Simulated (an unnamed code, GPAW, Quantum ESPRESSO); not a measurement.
# Bands by layer and vacuum level of the (010) face of P (16-atom slab), part 7 of 9

Aim: the bands that angle-resolved photoemission would see on the (010) face of P (16-atom slab), and the vacuum level.

What experiments report for this system:
- Relaxation, buckling: height difference between P1 and P2 top surface atoms: 0.05 Å (photoelectron diffraction; cleaved commercial single crystal in vacuum; uncertainty equals the value, consistent with zero; only subtle R-factor improvement, several local minima). “Surface Structure Determination of Black Phosphorus Using Photoelectron Diffraction”, 2015, arxiv:1511.02668.

unnamed code, Quantum ESPRESSO 7.5 and GPAW 26.7.0; DFT, PBEsol, plane-wave PAW, default files, scalar-relativistic (the session's first sound run).

So far, work function, upper face (eV): step 3 (relaxing the atoms, PBEsol) 4.46; step 4 (bands by layer, PBEsol) 4.42; step 6 (Quantum ESPRESSO: planar potential) 4.42.

## (9) The same cell in GPAW

This step: DFT, PBEsol, PAW datasets of GPAW, plane waves, scalar-relativistic (GPAW 26.7.0).

GPAW, with its own PAW datasets and plane waves, is a further check on the main run's cell.

The input, run.py:

```python
import json
import numpy as np
from ase import Atoms
from ase.parallel import paropen
from gpaw import GPAW, PW, FermiDirac, Mixer, MixerDif, setup_paths

setup_paths.insert(0, '.')
atoms = Atoms(['P', 'P', 'P', 'P', 'P', 'P', 'P', 'P', 'P', 'P', 'P', 'P', 'P', 'P', 'P', 'P'],
              cell=[[3.3164, 0.0, 0.0], [0.0, 4.3793, 0.0], [0.0, 0.0, 30.856768]],
              scaled_positions=[[1.0, 0.919074, 0.786055], [0.5, 0.580926, 0.786055], [0.5, 0.41989, 0.716996], [1.0, 0.08011, 0.716996], [0.5, 0.919864, 0.619653], [1.0, 0.580136, 0.619653], [1.0, 0.41932, 0.550414], [0.5, 0.08068, 0.550414], [1.0, 0.91932, 0.449586], [0.5, 0.58068, 0.449586], [0.5, 0.419864, 0.380347], [1.0, 0.080136, 0.380347], [0.5, 0.91989, 0.283004], [1.0, 0.58011, 0.283004], [1.0, 0.419074, 0.213945], [0.5, 0.080926, 0.213945]],
              pbc=(True, True, True))
params = dict(mode=PW(420),
              xc='PBEsol',
              kpts={'size': (8, 6, 1), 'gamma': True},
              occupations=FermiDirac(0.02),
              nbands=-17,
              maxiter=200,
              txt='gs.txt',
              mixer=Mixer(0.05, 8, 80))
atoms.calc = calc = GPAW(**params)
atoms.get_potential_energy()
ef = calc.get_fermi_level()
nk, ns = len(calc.get_ibz_k_points()), calc.get_number_of_spins()
out = dict(free=atoms.get_potential_energy(force_consistent=True), ef=ef, nel=calc.get_number_of_electrons(), cell=atoms.cell[:], frac=atoms.get_scaled_positions(wrap=False),
           eig=[[calc.get_eigenvalues(k, s) for k in range(nk)] for s in range(ns)], forces=atoms.get_forces(apply_constraint=False))
out['v'] = calc.get_electrostatic_potential().mean(axis=(0, 1))
out['site_potential'] = calc.get_atomic_electrostatic_potentials()
dos = calc.dos(shift_fermi_level=False)
e = ef + np.arange(-30, 12, 0.05)
out['e'], out['dos'] = e - ef, dos.raw_dos(e, width=0.12)
kpts = [[0.5, 0.0, 0.0], [0.45, 0.0, 0.0], [0.4, 0.0, 0.0], [0.35, 0.0, 0.0], ..., [0.5, 0.0625, 0.0]]  # list cut here
bands = calc.fixed_density(kpts=kpts, symmetry='off', txt='bands.txt', convergence={'bands': -4})
out['band_e'] = [[bands.get_eigenvalues(k, s) for k in range(len(kpts))] for s in range(ns)]
bands.write('bands.gpw', mode='all')
with paropen('out.json', 'w') as f:
    json.dump(out, f, default=lambda a: a.tolist())
```

Launch:

```sh
gpaw-setup -f PBEsol P > setup.log
OMP_NUM_THREADS=1 mpirun -n 8 gpaw python run.py > run.log
```

Numbers of over 12 decimals in the logs are rounded to 6 here.

Log:

```text
__  _  _
 | _ |_)|_||  |
 |__||  | ||/\| - 26.7.0

units:  Angstrom and eV
cores:  8
OpenMP: True

Versions:

Paths:

Git-hashes:

OMP_NUM_THREADS: 1

Environment variables:
  GPAW_CPUPY:          False
  GPAW_DEBUG:          False
  GPAW_MPI_BACKEND:    cgpaw
  GPAW_MPI_OPTIONS:    None
  GPAW_NO_C_EXTENSION: False
  GPAW_NO_GPU_MPI:     False
  GPAW_TRACE:          False
  GPAW_USE_GPUS:       False

Input parameters:
  mode=PW(ecut=420.0),
  kpts=MonkhorstPack(size=(8, 6, 1), gamma=True),
  maxiter=200,
  mixer=Pulay(name='pulay', nmaxold=8, beta=0.05, weight=80, sigma=0.015, g_ss=None),
  nbands=-17,
  occupations=Occupations(name='fermi-dirac', width=0.02, fixmagmom=False),
  xc=XC(name='PBEsol')

Diagonalizing LCAO Hamiltonian
Converting LCAO to pw mode
    .-------.
   /|       |
  / |       |
 *  |       |
 |  |       |
 |  |       |
 |  |       |
 |  |       |
 |  P       |
 |  |  P    |
 |  |       |
 |  |       |
 |  | P     |
 |  |       |
 P  |       |
 |  |   P   |
 | P|       |
 |  |       |
 |  |       |
 |P |       |
 |  |P      |
 |  P       |
 |  |  P    |
 |  |       |
 |  |       |
 |  | P     |
 P  |       |
 |  |   P   |
 |  |       |
 | P|       |
 |  |       |
 |  |       |
 |P |       |
 |  |P      |
 |  |       |
 |  |       |
 |  |       |
 |  |       |
 |  .-------.
 | /       /
 |/       /
 *-------*

Atoms  # Å, Bohr magnetons
|    | symbol |        x |        y |         z |    initial magnetic moments |
|----|--------|----------|----------|-----------|-----------------------------|
|  0 |      P | 3.316400 | 4.024901 | 24.255117 | ( 0.0000,  0.0000,  0.0000) |
|  1 |      P | 1.658200 | 2.544049 | 24.255117 | ( 0.0000,  0.0000,  0.0000) |
|  2 |      P | 1.658200 | 1.838824 | 22.124179 | ( 0.0000,  0.0000,  0.0000) |
|  3 |      P | 3.316400 | 0.350826 | 22.124179 | ( 0.0000,  0.0000,  0.0000) |
|  4 |      P | 1.658200 | 4.028360 | 19.120489 | ( 0.0000,  0.0000,  0.0000) |
|  5 |      P | 3.316400 | 2.540590 | 19.120489 | ( 0.0000,  0.0000,  0.0000) |
|  6 |      P | 3.316400 | 1.836328 | 16.983997 | ( 0.0000,  0.0000,  0.0000) |
|  7 |      P | 1.658200 | 0.353322 | 16.983997 | ( 0.0000,  0.0000,  0.0000) |
|  8 |      P | 3.316400 | 4.025978 | 13.872771 | ( 0.0000,  0.0000,  0.0000) |
|  9 |      P | 1.658200 | 2.542972 | 13.872771 | ( 0.0000,  0.0000,  0.0000) |
| 10 |      P | 1.658200 | 1.838710 | 11.736279 | ( 0.0000,  0.0000,  0.0000) |
| 11 |      P | 3.316400 | 0.350940 | 11.736279 | ( 0.0000,  0.0000,  0.0000) |
| 12 |      P | 1.658200 | 4.028474 |  8.732589 | ( 0.0000,  0.0000,  0.0000) |
| 13 |      P | 3.316400 | 2.540476 |  8.732589 | ( 0.0000,  0.0000,  0.0000) |
| 14 |      P | 3.316400 | 1.835251 |  6.601651 | ( 0.0000,  0.0000,  0.0000) |
| 15 |      P | 1.658200 | 0.354399 |  6.601651 | ( 0.0000,  0.0000,  0.0000) |

Unit cell  # Å
| periodic |        x |        y |         z |   lengths |    angles |
|----------|----------|----------|-----------|-----------|-----------|
|      yes | 3.316400 | 0.000000 |  0.000000 |  3.316400 | 90.000000 |
|      yes | 0.000000 | 4.379300 |  0.000000 |  4.379300 | 90.000000 |
|      yes | 0.000000 | 0.000000 | 30.856768 | 30.856768 | 90.000000 |

Number of symmetries: 2
Symmetry operations  # r_c * U_cc + t_c -> r_c
|   | kind |            matrix            |
|---|------|------------------------------|
| 0 |  E   |  1, 0, 0,  0, 1, 0,  0, 0, 1 |
| 1 |  σ   | -1, 0, 0,  0, 1, 0,  0, 0, 1 |

BZ-sampling:
  Number of BZ points: 48
  Number of IBZ points: 20

  Monkhorst-Pack size: [8, 6, 1]
  Monkhorst-Pack shift: [0.0625, 0.083333, 0.0]

K-points  # in reciprocal-cell coordinates
|     |                                coordinates |     weight |
|-----|--------------------------------------------|------------|
|   0 | (  0.00000000,   0.00000000,   0.00000000) | 0.02083333 |
|   1 | (  0.00000000,   0.16666667,   0.00000000) | 0.04166667 |
|   2 | (  0.00000000,   0.33333333,   0.00000000) | 0.04166667 |
|   3 | (  0.00000000,   0.50000000,   0.00000000) | 0.02083333 |
|   4 | (  0.12500000,   0.00000000,   0.00000000) | 0.04166667 |
|   5 | (  0.12500000,   0.16666667,   0.00000000) | 0.08333333 |
|   6 | (  0.12500000,   0.33333333,   0.00000000) | 0.08333333 |
|   7 | (  0.12500000,   0.50000000,   0.00000000) | 0.04166667 |
|   8 | (  0.25000000,   0.00000000,   0.00000000) | 0.04166667 |
|   9 | (  0.25000000,   0.16666667,   0.00000000) | 0.08333333 |
| ... |                                            |            |
|  19 | (  0.50000000,   0.50000000,   0.00000000) | 0.02083333 |

Plane wave coefficients: 8807
Cutoff: 420.0 eV

Spin-components: 1 (collinear spins)
Bands:           57
Projectors:      80
Spin-degeneracy: 2
Datatype:        complex128

  Storage: CPU
  Wave functions: 160_639_680 bytes (20_079_960 per core)
  Projectors: 84_547_200 bytes (10_568_400 per core)

Parallelization:
  kpt:    4
  domain: 2
  band:   1

Density:
  Valence electrons: 80.0
  Components: 1
  Grid points: [ 16  21 147]
  Charge: 0.0  # |e|

Potential:
  Grid points: [ 16  21 147]

species:
  P:
    name:    Phosphorus
    Z:       15.0
    valence: 5
    core:    10
    charge:  0.0  # [|e|]
    compensation charges:
      type: gauss
      rc: 0.30  # [Å]
      lmax: 2
    cutoffs:
      filter: 1.69  # [Å]
      core: 1.81  # [Å]
    projectors
    | kind |    occ | energy [eV] | rcut [Å] |
    |------|--------|-------------|----------|
    |   3s |  2.000 |     -13.916 |    0.953 |
    |   3p |  3.000 |      -5.479 |    0.953 |
    |    s |        |      13.296 |    0.953 |
    |    p |        |      21.732 |    0.953 |
    |    d |        |       0.000 |    0.953 |

    Using partial waves for P as LCAO basis

Reference energy: -148590.267886  # eV

eigensolver:
  PPCG
  Converge bands: occupied
  niter=2

density mixing:
  Pulay-Mixer
  Linear mixing parameters: 0.05
  Old densities: 8
  Fourier metric: weight=80, sigma=0.015

occupation numbers:
  Fermi-Dirac:
    width: 0.0200  # eV

poisson solver:
  ecut: 3360.0  # eV

xc functional:
  name: PBEsol with 2 nearest neighbor stencil

convergence criteria:
- Maximum [total energy] change in last 3 cyles: 0.0005 eV / valence electron
- Maximum integral of absolute [dens]ity change: 0.0001 electrons / valence electron
- Maximum integral of absolute [eigenst]ate change: 4e-08 eV^2 / valence electron
maximum number of iterations: 200

SCF iterations
|iter     |      energy | eigst |  dens |
|---------|-------------|-------|-------|
|iter:   1|  -91.541187 | +0.20 |       |
|iter:   2|  -91.861932 | -1.47 | -1.02 |
|iter:   3|  -91.673749 | -2.80 | -1.05 |
|iter:   4|  -91.352610 | -2.28 | -1.14 |
|iter:   5|  -91.346986 | -3.44 | -1.93 |
|iter:   6|  -91.340335c| -3.76 | -1.96 |
|iter:   7|  -91.336619c| -4.28 | -2.21 |
|iter:   8|  -91.336035c| -4.47 | -2.35 |
|iter:   9|  -91.335723c| -5.54 | -2.68 |
|iter:  10|  -91.335246c| -4.86 | -2.76 |
|iter:  11|  -91.335229c| -5.70 | -3.14 |
|iter:  12|  -91.335181c| -5.80 | -3.16 |
|iter:  13|  -91.335179c| -6.64 | -3.81 |
|iter:  14|  -91.335182c| -7.38 | -3.87 |
|iter:  15|  -91.335181c| -7.60c| -3.94 |
|iter:  16|  -91.335181c| -8.01c| -4.29c|

Converged in 16 steps
Energy contributions relative to reference atoms: (reference = -148590.267886)

Energy contributions:
  Kinetic:          90.020904
  Coulomb:         -86.454185
  Zero:             -0.330789
  External:          0.000000
  Xc:              -94.570593
  Entropy:          -0.001036
  Spinorbit:         0.000000
  ----------------------------
  Free energy:     -91.335699
  Extrapolated:    -91.335181

dipole moment: (-71.932792, 0.000025, 0.000176)  # |e|*Ang

Fermi level: 3.104
Eigenvalues  # (at kpt = [0.000, 0.000, 0.000])
| band index |      eig [eV] | occ [0-2] |
|------------|---------------|-----------|
|          0 |       -12.830 |     2.000 |
|        ... |               |           |
|         32 |         0.641 |     2.000 |
|         33 |         0.729 |     2.000 |
|         34 |         0.778 |     2.000 |
|         35 |         1.135 |     2.000 |
|         36 |         1.758 |     2.000 |
|         37 |         2.197 |     2.000 |
|         38 |         2.817 |     2.000 |
|         39 |         3.078 |     1.587 |
|         40 |         3.221 |     0.006 |
|         41 |         3.540 |     0.000 |
|         42 |         3.628 |     0.000 |
|         43 |         3.740 |     0.000 |
|         44 |         3.794 |     0.000 |
|         45 |         3.879 |     0.000 |
|         46 |         3.927 |     0.000 |
|         47 |         4.039 |     0.000 |
|        ... |               |           |
|         56 |         6.907 |     0.000 |

Gap: 0.072 eV
Transition (v -> c):
  (s=0, k=0, n=39, [0.00, 0.00, 0.00]) -> (s=0, k=12, n=40, [0.38, 0.00, 0.00])
Direct/indirect transitions are different
Direct gap: 0.143 eV
Transition at: (s=0, k=0, n=39, [0.00, 0.00, 0.00])

Forces  # eV/Ang
|       x |        y |        z |
|---------|----------|----------|
| 0.00000 |  0.03102 |  0.03470 |  # P    0
| 0.00000 | -0.03101 |  0.03470 |  # P    1
| 0.00000 |  0.04926 | -0.03188 |  # P    2
| 0.00000 | -0.04927 | -0.03187 |  # P    3
| 0.00000 |  0.04026 |  0.04565 |  # P    4
| 0.00000 | -0.04028 |  0.04564 |  # P    5
| 0.00000 |  0.09020 | -0.07737 |  # P    6
| 0.00000 | -0.09018 | -0.07737 |  # P    7
| 0.00000 |  0.09020 |  0.07738 |  # P    8
| 0.00000 | -0.09019 |  0.07737 |  # P    9
| 0.00000 |  0.04027 | -0.04566 |  # P   10
| 0.00000 | -0.04027 | -0.04565 |  # P   11
| 0.00000 |  0.04926 |  0.03188 |  # P   12
| 0.00000 | -0.04928 |  0.03188 |  # P   13
| 0.00000 |  0.03103 | -0.03469 |  # P   14
| 0.00000 | -0.03100 | -0.03470 |  # P   15

  Init:     0.970  # ╸
  Forces:   0.479  #

Max RSS: 337.031  # MiB
```

This step gave:

- free energy: -91.3357 eV
- Fermi energy: 3.104 eV
- work function, upper face: 4.422 eV
- work function, lower face: 4.422 eV

A(k,E), total over k along the path and E. Zero: top of the filled bands on the mesh.

Ten even steps from '_' (0.0 eV⁻¹) to '@' (17.5 eV⁻¹), each cell a mean:
```
__________::__..--==..____..----==----==----++**::....::______======______
____..::**____--==..--======..::________@@##--::::::--++****##++____==____
::..::**::::--..::..____--==**==++##@@%%..____..........::....--++____==::
******::....::::::++==++====--====::____________________________====__..**
##**--..::----......====....______________________________________--%%%%##
____..::::..__..::::::..__________________________________________________
____________..............____....________________________________________
__________--................--------______________________________________
________==....____........--::____..##@@%%##--::....______________________
____..==................----..__..==::____..++::::--==++==++++====--::____
----==::::::......--====++--::..--..__________==::::::--------==--======--
==++----......::==++--::....--++**==::::::::::::::::::______________::====
%%**--::::::::--..____________----##@@++..::::::--____________________==%%
..----::::::::..__________..****==--__++....::::----______________::%%==..
____..::::..______--======**--......::::@@::::::--==::________..==**______
________..::::::++::::----::..__....::::::++______::==::____::++==________
==--::..__....**++====----..........______++________::========--____..====
--++**==::==++++::::::::::....______________%%________++%%%%++==--**%%++--
______--++--**::......________________________++....====++==++++++..______
__________--::::::....::..____________________::++++==::__________________
__________::____........--::____________________....______________________
________--________________::::____________________________________________
```
Columns: k along the path (Å⁻¹) from 0 to 3.33; rows upwards: E (eV) from -7.67 to 2.53.

Peaks of A(k,E) at the labelled points: for each region the eleven nearest the zero at most, each over 6 % of that point's highest, and the highest may be left out; weight and spread sum the levels within three half widths or 0.3 eV, so near peaks share levels. Peaks of the spectral function, the first 40 of 116 rows:

```
point  weight on  E (eV)  A (1/eV)  weight near the peak  rms spread of levels (eV)
    X      total   -5.31     26.68                     8                      0.083
    X      total   -3.39     32.94                     8                       0.04
    X      total   -3.33     33.58                     8                       0.04
    X      total   -3.01      14.7                     4                      0.104
    X      total   -2.81     14.22                     6                      0.184
    X      total   -2.55     14.26                     6                      0.175
    X      total   -2.37     13.91                     4                      0.092
    X      total    0.57     25.77                     8                      0.064
    X      total    0.65     25.97                     8                      0.064
    X      total    1.05     15.71                     5                      0.068
    X      total    1.19     19.55                     5                      0.068
    X        top   -5.31     8.739                 1.993                      0.065
    X        top   -3.33     11.68                 1.908                       0.02
    X        top   -3.01     2.494                 0.926                      0.097
    X        top   -2.81     4.314                 1.682                      0.171
    X        top   -2.55     5.122                  1.77                      0.162
    X        top   -2.37     2.882                 1.144                      0.087
    X        top    0.69     7.869                 1.882                       0.06
    X        top    1.19     5.701                 1.083                      0.049
    X     middle   -5.49        10                 3.167                      0.085
    X     middle   -5.41     8.728                 3.167                      0.085
    X     middle   -5.29     7.361                 3.167                      0.085
    X     middle   -3.41     17.56                 3.088                      0.027
    X     middle   -3.01     6.264                 1.509                      0.102
    X     middle   -2.81     4.444                 1.731                      0.155
    X     middle   -2.55     2.067                  1.66                      0.197
    X     middle   -2.37     5.423                 1.041                      0.075
    X     middle    0.57      13.1                 3.117                      0.052
    X     middle    1.05     6.988                 1.861                       0.07
    X     middle    1.19     6.172                 1.861                       0.07
    Γ      total   -1.31      6.54                     1                          0
    Γ      total   -0.87     6.496                     1                          0
    Γ      total   -0.25     6.802                     2                       0.13
    Γ      total    0.01      7.56                     3                      0.167
    Γ      total    0.15     7.606                     2                      0.071
    Γ      total    0.47     9.277                     4                      0.098
    Γ      total    0.55     10.26                     5                       0.12
    Γ      total    0.71     13.04                     7                       0.16
    Γ      total    0.81     13.27                     6                      0.133
    Γ      total    0.95     8.675                     5                      0.104
```

The planar mean, electrostatic potential oscillates, so the rows of the table below give means over windows of 2.62 Å about each position, cut where the curve ends. Its maxima inside the range that stand out by 2 % of the span (Å: eV): 7.7: -0.835, 10.2: 3.09, 12.8: -0.860, 15.4: 3.32, 18.1: -0.860, 20.7: 3.09, 23.2: -0.835. Its minima: 6.6: -20.9, 8.7: -21.0, 11.8: -21.0, 13.9: -21.0, 17.0: -21.0, 19.1: -21.0, 22.1: -21.0, 24.2: -20.9.

From the Fermi level. Planar mean, electrostatic potential against z; means over each step:

```
z (Å)  planar mean, electrostatic potential (eV)
 1.31                                       4.42
 3.93                                       4.29
 6.55                                      -6.91
 9.17                                      -6.37
11.79                                      -7.22
14.41                                      -6.14
17.03                                      -7.19
19.65                                      -6.23
22.27                                      -7.41
24.89                                      -5.63
27.51                                       4.40
30.13                                       4.42
```

The DOS has structure finer than the step of the table below, so its rows give means over 0.5 eV, whole bins alone (the curve runs from -17.2 to 0.83 eV). Peaks (eV: height): -13.07: 8.81, -9.77: 8.77, -5.77: 11.9, -3.97: 12.8, -3.57: 11.4, -2.37: 9.73, -1.87: 13.0.

DOS against E, zero at the top of the filled bands on the mesh; means over each step:

E (eV), DOS (states/eV/cell) and a bar:
```
    -16.5        0.0 
    -16.0        0.4 #
    -15.5        2.7 #######
    -15.0        3.6 ##########
    -14.5        3.3 #########
    -14.0        3.8 ##########
    -13.5        4.0 ###########
    -13.0        6.6 ##################
    -12.5        5.1 ##############
    -12.0        1.7 ####
    -11.5        1.3 ####
    -11.0        1.3 ####
    -10.5        4.5 ############
    -10.0        6.8 ###################
     -9.5        5.1 ##############
     -9.0        3.6 ##########
     -8.5        3.0 ########
     -8.0        2.0 #####
     -7.5        1.0 ###
     -7.0        4.2 ###########
     -6.5        6.1 #################
     -6.0        7.5 ####################
     -5.5       10.4 ############################
     -5.0        6.6 ##################
     -4.5        6.7 ##################
     -4.0       11.1 ##############################
     -3.5        9.4 ##########################
     -3.0        6.8 ##################
     -2.5        8.9 ########################
     -2.0        9.9 ###########################
     -1.5        7.9 #####################
     -1.0        3.5 #########
     -0.5        0.9 ###
      0.0        1.0 ###
      0.5        5.0 ##############
```

Levels are drawn here with a half width of 0.05 eV, so heights of A(k,E) don't compare between steps with other widths.

(Part 7 of 9 ends here.)

[Logs are printed without paths, hosts, clocks, repeated set-up lines and the standing remarks that a program may print on its own settings, such as how far it seeks lower states.]

[Hosts, paths, dates, database ids (printed as entryN), source tags and the programs' standing remarks are cut or masked in the printed files.]

[Maps of the electrostatic potential energy from the unnamed code leave out the sawtooth potential of an applied field or a dipole correction, so their vacuum need not be flat; work functions include it.]
